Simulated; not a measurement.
# The (001) face of TaRu (slab Ta3Ru4): surface electronic structure

Aim: the bands that angle-resolved photoemission would see on the (001) face of TaRu (slab Ta3Ru4), and the vacuum level.

Main program and level: unnamed code; DFT, r2SCAN, plane-wave PAW, default files, scalar-relativistic, in the first sound run; inputs show where later runs differ.

This is a report of a sequence of runs, with most program output left out.

### Step 1. Starting point

Symmetry: P4/mmm, No. 123, tetragonal system. Conventional cell: a = 3.053 Å, b = 3.053 Å, c = 3.389 Å, α = 90.00°, β = 90.00°, γ = 90.00°. Ta has 8 Ru at 2.74 Å and 4 Ta at 3.05 Å nearest. Ru has 8 Ta at 2.74 Å and 4 Ru at 3.05 Å nearest. Farther neighbours are not listed.

As a file:

```cif
data_structure
_symmetry_space_group_name_H-M 'P4/mmm'
_symmetry_Int_Tables_number 123
_cell_length_a 3.0530
_cell_length_b 3.0530
_cell_length_c 3.3890
_cell_angle_alpha 90.000
_cell_angle_beta 90.000
_cell_angle_gamma 90.000
_cell_volume 31.59
loop_
_atom_site_label
_atom_site_type_symbol
_atom_site_symmetry_multiplicity
_atom_site_Wyckoff_symbol
_atom_site_fract_x
_atom_site_fract_y
_atom_site_fract_z
_atom_site_occupancy
Ta1 Ta 1 d 0.50000 0.50000 0.50000 1
Ru1 Ru 1 a 0.00000 0.00000 0.00000 1
```

### Step 2. The crystal that the slab is cut from

The crystal itself, as given and without relaxation, is the reference for what the surface changes.

File input.yaml:

```yaml
crystal:
  lattice:
    - [3.053, 0.0, 0.0]
    - [0.0, 3.053, 0.0]
    - [0.0, 0.0, 3.389]
  atoms:
    - { symbol: Ta, position: [0.5, 0.5, 0.5] }
    - { symbol: Ru, position: [0.0, 0.0, 0.0] }
kpoints:
  mp_grid: { grid: [14, 14, 12] }
scf:
  occupations: { method: fermi_dirac, width: 0.05 }
  n_extra_bands: 12
hamiltonian:
  xc: r2scan
  pseudopotentials: { kind: paw }
output:
  forces: true
  stress: true
  efg: { contact_densities: true }
  dos:
    projected: true
    de: 0.05
    e_range: [-30, 12]
    nscf_kmesh: { grid: [18, 18, 16] }
```

Started as:

```
dft run input.yaml --threads 4 --pin off --max-ram 12288MiB --backend cpu --events-out ev --progress --plain --runs-dir out
```

It took 12 s on 4 threads of Arm Neoverse V2, shared host; peak memory 0.59 GiB; 45 s of CPU time.

Numbers from this step:

```
free energy                                    : -15835.7373 eV
energy at zero smearing                        : -15835.7306 eV
smearing term TS                               : 0.01351 eV
Fermi energy                                   : 21.39 eV
symmetry operations                            : 16
pressure                                       : -1.305 GPa
zero of energy                                 : Fermi level
share of occupied states in no projected shell : 0.0186 of the occupied states in the window
DOS at the Fermi level                         : 1.869 states/eV/cell
```

Maxima picked by a test of local sharpness, so broad peaks and shoulders can be missing; peaks within 0.45 eV of a curve's cut are left out. Valence peaks, by row:

| photon energy (eV) | binding energy (eV) | height (% of the maximum within 13 eV) | main shell | its share (%) |
| --- | --- | --- | --- | --- |
| 21.2 | 4.75 | 72.81 | Ru 4d | 52.09 |
| 21.2 | 3.65 | 100 | Ru 4d | 61.9 |
| 21.2 | 2.65 | 97.16 | Ru 4d | 63.19 |
| 21.2 | 0.15 | 47.58 | Ta 5d | 62.03 |
| 60 | 4.75 | 68.58 | Ru 4d | 68.38 |
| 60 | 3.65 | 100 | Ru 4d | 76.54 |
| 60 | 2.65 | 98.08 | Ru 4d | 77.4 |
| 60 | 0.2 | 40.88 | Ru 4d | 56.5 |
| 100 | 4.75 | 82.91 | Ta 5d | 68.62 |
| 100 | 3.65 | 100 | Ta 5d | 62.15 |
| 100 | 2.6 | 98.25 | Ta 5d | 59.92 |
| 100 | 0.15 | 60.27 | Ta 5d | 80.13 |
| 1487 | 4.75 | 71.19 | Ru 4d | 60.93 |
| 1487 | 3.65 | 100 | Ru 4d | 70.79 |
| 1487 | 2.65 | 98.69 | Ru 4d | 71.14 |
| 1487 | 0.2 | 43.77 | Ta 5d | 49.37 |
| 5415 | 4.8 | 82.14 | Ta 5d | 59.58 |
| 5415 | 3.65 | 99.01 | Ta 5d | 54.09 |
| 5415 | 2.6 | 100 | Ta 5d | 50.73 |
| 5415 | 0.15 | 57.24 | Ta 5d | 72.71 |

The spectra weight each projected shell by its atomic cross section (Dirac–Hartree–Slater) and angular factor, for unpolarised light with the analyser at 90° from the beam. Broadening, on top of any smearing of the DOS itself: a Gaussian of 0.1 eV and a Lorentzian of 0.1 eV plus 0.03 times the binding energy (full widths), Fermi edge at 300 K. The files freeze Ta 4f, so the spectra stop above those lines. Curves are cut 10 eV under the photon energy, above any shell that the free atom's threshold puts out of reach, or at the lower edge of the window: 10.7 eV at 21.2 eV, 10.7 eV at 60 eV, 10.7 eV at 100 eV, 10.7 eV at 1486.7 eV and 10.7 eV at 5414.7 eV. Dipole terms alone, which is rough above 3 keV; no background, satellites or final-state effects.

Share of each shell in the spectrum's area (%), by photon energy:

| shell | 21.2 eV | 60 eV | 100 eV | 1486.7 eV | 5414.7 eV |
| --- | --- | --- | --- | --- | --- |
| Ta 6s | 0.0 | 0.2 | 2.0 | 1.5 | 6.2 |
| Ta 5d | 43.0 | 27.2 | 64.0 | 32.3 | 53.5 |
| Ru 5s | 0.0 | 0.3 | 3.4 | 1.5 | 4.9 |
| Ru 4d | 56.7 | 72.2 | 30.4 | 64.6 | 34.7 |

At the Fermi level the DOS is 1.87 states/eV a cell, and on the broadened curves Ta 5d holds 52 % of the total there.

### Step 3. Relaxing the atoms

System of this step: Ta3Ru4. The cell holds 7 atoms: 4 Ru and 3 Ta. Its edges and angles: a = 3.053 Å, b = 3.053 Å, c = 24.167 Å, α = 90.0°, β = 90.0°, γ = 90.0°. It derives from TaRu. How the cell was made: not stoichiometric; both faces alike. Regions: L1, 1 atom (1 Ru); L2, 1 atom (1 Ta); L3, 1 atom (1 Ru); mid, 1 atom (1 Ta); rest, 3 atoms (2 Ru and 1 Ta). Vacuum lies along c.

Levels and vacuum steps follow bond lengths, so the atoms are relaxed first. 3 atoms are held to stand for the bulk.

File input.yaml:

```yaml
crystal:
  lattice:
    - [3.053, 0.0, 0.0]
    - [0.0, 3.053, 0.0]
    - [0.0, 0.0, 24.167]
  atoms:
    - { symbol: Ru, position: [1.0, 1.0, 0.710348823] }
    - { symbol: Ta, position: [0.5, 0.5, 0.640232549] }
    - { symbol: Ru, position: [1.0, 1.0, 0.570116274] }
    - { symbol: Ta, position: [0.5, 0.5, 0.5] }
    - { symbol: Ru, position: [1.0, 1.0, 0.429883726] }
    - { symbol: Ta, position: [0.5, 0.5, 0.359767451] }
    - { symbol: Ru, position: [1.0, 1.0, 0.289651177] }
kpoints:
  mp_grid: { grid: [10, 10, 1] }
scf:
  occupations: { method: fermi_dirac, width: 0.05 }
  n_extra_bands: 8
hamiltonian:
  xc: r2scan
  pseudopotentials: { kind: paw }
output:
  forces: true
  write_potential: true
  volumetric_format: []
relax:
  f_tol: 0.03
  max_steps: 45
  constraints: [{ sites: [2, 3, 4] }]
```

Elapsed: 38 s, on 4 threads; peak memory 1.3 GiB.

The steps of the relaxation:

| step | energy less that of the first step (eV) | largest force component (eV/Å) |
| --- | --- | --- |
| 1 | 0.0000 | 2.5420 |
| 2 | -0.8471 | 0.6190 |
| 3 | -0.9676 | 0.2819 |
| 4 | -0.9771 | 0.0182 |
| 5 | -0.9771 | 0.0191 |

Forces are held to the 16 operations that the run works with; a distortion that breaks them can't arise in this run.

The atoms that moved most (Å):

| atom | dx | dy | dz | length |
| --- | --- | --- | --- | --- |
| Ru1 | 0.000 | 0.000 | -0.351 | 0.351 |
| Ru7 | 0.000 | 0.000 | 0.351 | 0.351 |

This step gave:

| Item | Value |
| --- | --- |
| free energy | -53395.4882 eV |
| energy at zero smearing | -53395.4583 eV |
| smearing term TS | 0.05987 eV |
| Fermi energy | 8.194 eV |
| work function, upper face | 4.232 eV |
| work function, lower face | 4.232 eV |

The relaxation ends 140 meV an atom lower, with a largest force component of 0.019 eV/Å on the free atoms.

### Step 4. Layer-resolved bands, DOS and potential

This is the main run. States are solved along the surface zone's path and weighed by where they lie along the normal, since photoemission sees the top layers.

File input.yaml:

```yaml
crystal:
  lattice:
    - [3.053, 0.0, 0.0]
    - [0.0, 3.053, 0.0]
    - [0.0, 0.0, 24.167]
  atoms:
    - { symbol: Ru, position: [1.0, 1.0, 0.6958291358] }
    - { symbol: Ta, position: [0.5, 0.5, 0.6402368503] }
    - { symbol: Ru, position: [1.0, 1.0, 0.570116274] }
    - { symbol: Ta, position: [0.5, 0.5, 0.5] }
    - { symbol: Ru, position: [1.0, 1.0, 0.429883726] }
    - { symbol: Ta, position: [0.5, 0.5, 0.3597631497] }
    - { symbol: Ru, position: [1.0, 1.0, 0.3041708642] }
kpoints:
  mp_grid: { grid: [12, 12, 1] }
scf:
  occupations: { method: fermi_dirac, width: 0.05 }
  n_extra_bands: 8
hamiltonian:
  xc: r2scan
  pseudopotentials: { kind: paw }
output:
  forces: true
  write_potential: true
  volumetric_format: []
  efg: { contact_densities: true }
  dos:
    projected: true
    de: 0.05
    e_range: [-30, 12]
    method: { smearing: { sigma: 0.15, scheme: gaussian } }
  eigenstates:
    kpoints:
      - [0.5, 0.5, 0.0]
      - [0.475, 0.475, 0.0]
      - [0.45, 0.45, 0.0]
      - [0.425, 0.425, 0.0]
      - [0.4, 0.4, 0.0]
      - [0.375, 0.375, 0.0]
      # [... 40 more points ...]
      - [0.5, 0.42857143, 0.0]
      - [0.5, 0.46428571, 0.0]
    e_range: [-8.0, 4.0]
    unfold:
      supercell_matrix: [[1, 0, 0], [0, 1, 0], [0, 0, 1]]
      layers:
        axis: 3
        edges: [0.138656, 0.394824, 0.409347, 0.590653, 0.605176, 0.861344]
```

Elapsed: 24 s, on 4 threads; peak memory 1.3 GiB; 93 s of CPU time.

Numbers from this step:

| Quantity | Value |
| --- | --- |
| free energy | -53395.4681 eV |
| energy at zero smearing | -53395.4350 eV |
| smearing term TS | 0.06630 eV |
| Fermi energy | 8.181 eV |
| share of occupied states in no projected shell | 0.0143 of the occupied states in the window |
| DOS at the Fermi level | 7.733 states/eV/cell |
| work function, upper face | 4.255 eV |
| work function, lower face | 4.255 eV |

A(k,E), total over k along the path and E. Zero: Fermi level.

Values in eV⁻¹, 12 rows by 16 columns, each cell a mean:
```
3.2 3.7 5.0 5.1 4.9 3.9 4.1 2.6 2.4 2.8 2.9 3.7 5.5 4.9 4.9 3.3
6.3 3.6 1.7 2.0 2.8 2.6 1.9 2.7 3.4 3.2 2.7 3.9 4.2 4.8 4.0 6.2
2.6 3.5 0.9 0.6 1.1 2.6 2.9 2.7 2.3 2.0 3.3 2.4 2.4 1.3 2.1 2.7
0.8 1.8 4.0 1.5 2.3 5.3 7.6 6.4 3.6 3.1 3.1 3.1 3.0 2.9 2.8 0.8
2.4 2.3 1.6 4.0 5.5 5.1 5.2 5.1 5.6 6.3 5.3 4.5 3.6 3.3 2.4 2.4
2.1 4.4 6.0 4.8 4.3 4.6 3.1 4.2 5.9 5.4 3.9 3.7 2.9 4.1 3.7 2.1
5.8 5.2 7.1 8.6 4.8 1.4 1.1 1.3 2.3 3.5 5.6 6.4 7.5 5.2 5.6 5.9
4.8 5.3 4.7 5.0 4.4 3.6 3.2 3.1 2.0 2.5 3.3 2.9 3.3 4.7 4.9 4.7
3.6 3.1 3.8 2.7 3.8 2.6 2.0 2.3 4.5 3.9 1.7 2.1 3.2 5.1 3.2 3.6
2.5 2.3 1.4 1.4 1.5 3.5 4.0 3.8 2.3 1.6 3.2 3.1 2.9 1.1 2.4 2.5
0.3 0.2 0.2 1.0 1.1 0.8 1.4 1.2 0.9 2.3 1.7 1.2 0.3 0.1 0.2 0.3
0.1 0.1 0.1 0.2 1.1 1.1 0.7 1.0 1.3 0.6 0.1 0.1 0.1 0.1 0.1 0.1
```
Columns: k along the path (Å⁻¹) from 0 to 3.51; rows upwards: E (eV) from -7.7 to 1.50.

A(k,E), top over k along the path and E. Zero: Fermi level.

Ten even steps from '0' (0.01 eV⁻¹) to '9' (3.69 eV⁻¹), each cell a mean:
```
002332233221210014421145311410
531233323332223341013332445335
451000122222222322212432264344
235111111231013211122112421132
204300000014442110011111100212
010520000001211000021100000310
001162001246665322311222223100
000017889999998744322243242100
221100122221112457543322321122
001233331121112243433211023200
345654312310000233223432333443
766566443000000122344444212567
443346752111011101123346776554
222222444432222011123333332122
111121122123333333421000001211
222222113210001233111011333222
110101111232122311101112211011
111000101113332100012221000111
000000010011111111322110000000
000000001000000011000000000000
000000000100000110000000000000
000000000011011000000000000000
```
Columns: k along the path (Å⁻¹) from 0 to 3.51; rows upwards: E (eV) from -7.7 to 1.50.

A(k,E), middle over k along the path and E. Zero: Fermi level.

Ten even steps from '_' (0.02 eV⁻¹) to '@' (5.39 eV⁻¹), each cell a mean:
```
____::--==****==------::--::______..........------==::::____
--======--::::==::--::----::......______::::::--++++++++==--
##++::..______..::__....__....::::::..__..--====--::::::==##
::::--::........::::__________..--==::::--....::......::--::
--..__..__________....______..::::::----::::::::______....--
..::________________..::::::::________----::..__..____..::..
____::__..________..--======----::::--::::::::::::::::..____
..__::..__....::::----::--::::::::::--::----==::....::::__..
::::..::______..::------==------::==--====--::::::......::::
____::----..--====--++%%##%%##++++--==::::....::..--::..____
____..::++++--::--++--..____::==++++::::::--::::==--::..____
....::::--**--====..__________..::--====----====--..........
::::::--==##@@**--::::::::::::..__....--++********==------::
==--==++++======::::..........____....::....::::--++**==--==
++++++==--::::--::..::::::::::::::::....__________..::++**++
::::::::----::::--::..______..::----::......::--++++--::::::
......::..__....::==--::::::::==--::::..::::::--====--......
------::::..____....--======--..______----::::::____..==----
....________..______................--::::....____________..
______________..__________________....______________________
______________..__________________..________________________
________________..______________..__________________________
```
Columns: k along the path (Å⁻¹) from 0 to 3.51; rows upwards: E (eV) from -7.7 to 1.50.

Peaks of A(k,E) at the labelled points: for each region the eleven nearest the zero at most, each over 6 % of that point's highest, and the highest may be left out; weight and spread sum the levels within three half widths or 0.3 eV, so near peaks share levels. Peaks of the spectral function, the first 40 of 82 rows:

| point | weight on | E (eV) | A (1/eV) | weight near the peak | rms spread of levels (eV) |
| --- | --- | --- | --- | --- | --- |
| M | total | -3.08 | 9.169 | 4 | 0.11 |
| M | total | -1.88 | 8.114 | 2 | 0 |
| M | total | -0.42 | 8.315 | 2 | 0 |
| M | total | 0.06 | 5.07 | 1 | 0 |
| M | total | 0.4 | 12.8 | 4 | 0.099 |
| M | total | 0.62 | 6.232 | 6 | 0.228 |
| M | total | 0.9 | 9.436 | 4 | 0.16 |
| M | total | 1.04 | 6.085 | 3 | 0.077 |
| M | top | -3.28 | 3.967 | 2.094 | 0.177 |
| M | top | -3.08 | 3.984 | 1.73 | 0.109 |
| M | top | -1.88 | 1.927 | 0.471 | 0 |
| M | top | -0.42 | 1.915 | 0.458 | 0 |
| M | top | 0.06 | 1.245 | 0.253 | 0 |
| M | top | 0.4 | 2.244 | 0.819 | 0.115 |
| M | top | 0.62 | 1.89 | 1.815 | 0.222 |
| M | top | 0.9 | 4.208 | 1.403 | 0.129 |
| M | middle | -3.56 | 1.384 | 0.623 | 0.185 |
| M | middle | -3.28 | 1.328 | 0.72 | 0.197 |
| M | middle | -3.08 | 1.041 | 0.463 | 0.109 |
| M | middle | -1.88 | 3.578 | 0.887 | 0 |
| M | middle | -0.42 | 3.967 | 0.958 | 0 |
| M | middle | 0.06 | 2.202 | 0.411 | 0 |
| M | middle | 0.4 | 7.843 | 2.2 | 0.075 |
| M | middle | 1.06 | 3.148 | 0.755 | 0.015 |
| Γ | total | -2.46 | 9.069 | 4 | 0.116 |
| Γ | total | -2.22 | 9.191 | 4 | 0.116 |
| Γ | total | -1.44 | 17.57 | 6 | 0.119 |
| Γ | total | -1.2 | 7.052 | 6 | 0.155 |
| Γ | total | -1.06 | 6.283 | 3 | 0.148 |
| Γ | total | -0.84 | 5.364 | 2 | 0.102 |
| Γ | total | -0.36 | 7.256 | 2 | 0.033 |
| Γ | total | 0.5 | 4.456 | 1 | 0 |
| Γ | total | 0.96 | 8.402 | 2 | 0.004 |
| Γ | total | 1.36 | 8.486 | 2 | 0 |
| Γ | top | -3.84 | 0.766 | 0.166 | 0 |
| Γ | top | -2.46 | 0.604 | 0.263 | 0.115 |
| Γ | top | -2.22 | 0.806 | 0.263 | 0.115 |
| Γ | top | -1.44 | 8.197 | 2.45 | 0.087 |
| Γ | top | -1.06 | 1.796 | 0.636 | 0.134 |
| Γ | top | -0.84 | 1.218 | 0.482 | 0.099 |

The DOS has structure finer than the step of the table below, so its rows give means over 0.5 eV, whole bins alone (the curve runs from -10.6 to 1.23 eV). Peaks (eV: height): total -3.67: 12.3, -3.08: 11.6, -1.57: 13.2, 0.93: 10.0; Ru 4d -3.67: 8.20, -3.08: 7.83, -1.57: 10.6, -0.07: 4.85; Ta 5d -4.78: 2.35, -3.77: 3.63, 0.93: 4.59; Ru 5s -4.17: 0.705, -2.58: 0.577, -0.07: 0.916, 1.02: 0.574; Ta 6s -7.28: 0.411, -6.17: 1.06, -5.08: 0.660, -3.08: 0.343.

* holds the states left over by the projection beside any projected weight of its own, shared among the starred shells. DOS against E, zero at the Fermi level; means over each step; values in states/eV/cell:

| E (eV) | total | Ru 4d | Ta 5d | Ru 5s | Ta 6s | Ru 5p* | Ta 6p* |
| --- | --- | --- | --- | --- | --- | --- | --- |
| -9.5 | 0 | 0 | 0 | 0 | 0 | 0 | 0 |
| -9.0 | 0.0262 | 3.4e-5 | 1.1e-4 | 0.0126 | 0.0133 | 9.9e-5 | 1.1e-4 |
| -8.5 | 0.231 | 8.6e-4 | 0.00125 | 0.110 | 0.116 | 0.00115 | 0.00157 |
| -8.0 | 0.357 | 0.00415 | 0.00532 | 0.164 | 0.177 | 0.00294 | 0.00429 |
| -7.5 | 0.615 | 0.0169 | 0.0236 | 0.263 | 0.296 | 0.00707 | 0.00872 |
| -7.0 | 0.704 | 0.0443 | 0.0433 | 0.277 | 0.319 | 0.00887 | 0.0113 |
| -6.5 | 1.52 | 0.308 | 0.242 | 0.381 | 0.555 | 0.0191 | 0.0180 |
| -6.0 | 4.08 | 1.55 | 1.06 | 0.471 | 0.934 | 0.0355 | 0.0278 |
| -5.5 | 5.40 | 2.56 | 1.73 | 0.417 | 0.619 | 0.0332 | 0.0399 |
| -5.0 | 6.97 | 3.75 | 2.28 | 0.375 | 0.469 | 0.0467 | 0.0551 |
| -4.5 | 7.08 | 4.15 | 2.12 | 0.546 | 0.147 | 0.0411 | 0.0715 |
| -4.0 | 10.1 | 6.29 | 3.13 | 0.478 | 0.0548 | 0.0775 | 0.103 |
| -3.5 | 10.3 | 6.83 | 3.00 | 0.216 | 0.0648 | 0.0806 | 0.0909 |
| -3.0 | 10.5 | 7.16 | 2.43 | 0.403 | 0.276 | 0.114 | 0.145 |
| -2.5 | 8.42 | 5.93 | 1.55 | 0.474 | 0.204 | 0.124 | 0.139 |
| -2.0 | 7.61 | 5.69 | 1.30 | 0.274 | 0.110 | 0.123 | 0.114 |
| -1.5 | 10.9 | 8.72 | 1.23 | 0.441 | 0.230 | 0.163 | 0.155 |
| -1.0 | 3.29 | 2.37 | 0.528 | 0.150 | 0.103 | 0.0767 | 0.0605 |
| -0.5 | 2.52 | 1.32 | 0.721 | 0.205 | 0.120 | 0.0917 | 0.0659 |
| 0.0 | 6.06 | 3.65 | 1.45 | 0.634 | 0.136 | 0.109 | 0.0804 |
| 0.5 | 5.82 | 2.61 | 2.43 | 0.318 | 0.200 | 0.158 | 0.111 |

This run's widths, added to any smearing of the DOS itself: Gaussian 0.45 eV, Lorentzian 0.2 eV. The intensity by binding energy, zero at the Fermi level; values in % of the maximum within 13 eV:

| binding energy (eV) | 21.2 eV | 150 eV | 250 eV | 1486.7 eV | 9251.7 eV |
| --- | --- | --- | --- | --- | --- |
| -1 | 1.51 | 1.47 | 1.47 | 1.56 | 1.54 |
| 0 | 23.0 | 21.9 | 21.8 | 24.0 | 25.7 |
| 1 | 37.7 | 40.2 | 40.2 | 39.1 | 33.8 |
| 2 | 74.3 | 78.5 | 78.9 | 76.9 | 63.9 |
| 3 | 92.0 | 85.1 | 86.4 | 94.2 | 90.0 |
| 4 | 91.1 | 75.1 | 76.1 | 91.3 | 95.3 |
| 5 | 59.4 | 45.5 | 46.0 | 59.9 | 73.4 |
| 6 | 27.3 | 21.2 | 20.8 | 29.0 | 48.5 |
| 7 | 3.10 | 3.25 | 2.80 | 4.17 | 12.9 |
| 8 | 0.996 | 1.31 | 1.07 | 1.62 | 6.27 |
| 9 | 0.511 | 0.525 | 0.483 | 0.633 | 1.52 |
| 10 | 0.338 | 0.301 | 0.298 | 0.358 | 0.495 |

Maxima picked by a test of local sharpness, so broad peaks and shoulders can be missing; peaks within 0.45 eV of a curve's cut are left out. Valence peaks, by row:

| photon energy (eV) | binding energy (eV) | height (% of the maximum within 13 eV) | main shell | its share (%) |
| --- | --- | --- | --- | --- |
| 21.2 | 3.7 | 100 | Ru 4d | 62.41 |
| 21.2 | 1.65 | 88.97 | Ru 4d | 82.63 |
| 21.2 | 0.2 | 29.03 | Ru 4d | 66.98 |
| 150 | 3.65 | 85.16 | Ru 4d | 91.61 |
| 150 | 3.1 | 85.93 | Ru 4d | 92.67 |
| 150 | 1.65 | 100 | Ru 4d | 96.22 |
| 150 | 0.2 | 27.27 | Ru 4d | 90.46 |
| 250 | 3.65 | 86.16 | Ru 4d | 95.1 |
| 250 | 3.1 | 87.01 | Ru 4d | 95.74 |
| 250 | 1.6 | 100 | Ru 4d | 97.84 |
| 250 | 0.2 | 27.08 | Ru 4d | 94.52 |
| 1487 | 3.7 | 100 | Ru 4d | 69.28 |
| 1487 | 1.65 | 92.54 | Ru 4d | 85.35 |
| 1487 | 0.2 | 30.07 | Ru 4d | 70.88 |
| 9252 | 3.75 | 100 | Ta 5d | 60.84 |
| 9252 | 1.65 | 71.51 | Ru 4d | 52.66 |
| 9252 | 0.25 | 32.83 | Ta 5d | 48.88 |

From the Fermi level. Planar mean, electrostatic potential against z:

| z (Å) | planar mean, electrostatic potential (eV) |
| --- | --- |
| 0.0 | 4.26 |
| 0.5 | 4.26 |
| 1.0 | 4.26 |
| 1.5 | 4.26 |
| 2.0 | 4.25 |
| 2.5 | 4.25 |
| 3.0 | 4.25 |
| 3.5 | 4.25 |
| 4.0 | 4.24 |
| 4.5 | 4.21 |
| 5.0 | 4.11 |
| 5.5 | 3.80 |
| 6.0 | 2.78 |
| 6.5 | -1.05 |
| 7.0 | -13.3 |
| 7.5 | -18.9 |
| 8.0 | -13.7 |
| 8.5 | -16.3 |
| 9.0 | -14.3 |
| 9.5 | -7.71 |
| 10.0 | -14.0 |
| 10.5 | -18.4 |
| 11.0 | -9.37 |
| 11.5 | -9.61 |
| 12.0 | -16.4 |
| 12.5 | -12.3 |
| 13.0 | -7.49 |
| 13.5 | -16.1 |
| 14.0 | -17.1 |
| 14.5 | -8.06 |
| 15.0 | -11.6 |
| 15.5 | -17.0 |
| 16.0 | -13.3 |
| 16.5 | -17.3 |
| 17.0 | -16.9 |
| 17.5 | -4.41 |
| 18.0 | 2.08 |
| 18.5 | 3.58 |
| 19.0 | 4.04 |
| 19.5 | 4.19 |
| 20.0 | 4.23 |
| 20.5 | 4.25 |
| 21.0 | 4.25 |
| 21.5 | 4.25 |
| 22.0 | 4.25 |
| 22.5 | 4.25 |
| 23.0 | 4.26 |
| 23.5 | 4.26 |
| 24.0 | 4.26 |

(Part 1 of 3 ends here.)

[Logs are printed without paths, hosts, clocks, repeated set-up lines and the standing remarks that a program may print on its own settings, such as how far it seeks lower states.]

[Hosts, paths, dates, database ids (printed as entryN), source tags and the programs' standing remarks are cut or masked in the printed files.]

[Maps of the electrostatic potential energy from the program leave out the sawtooth potential of an applied field or a dipole correction, so their vacuum need not be flat; work functions include it.]
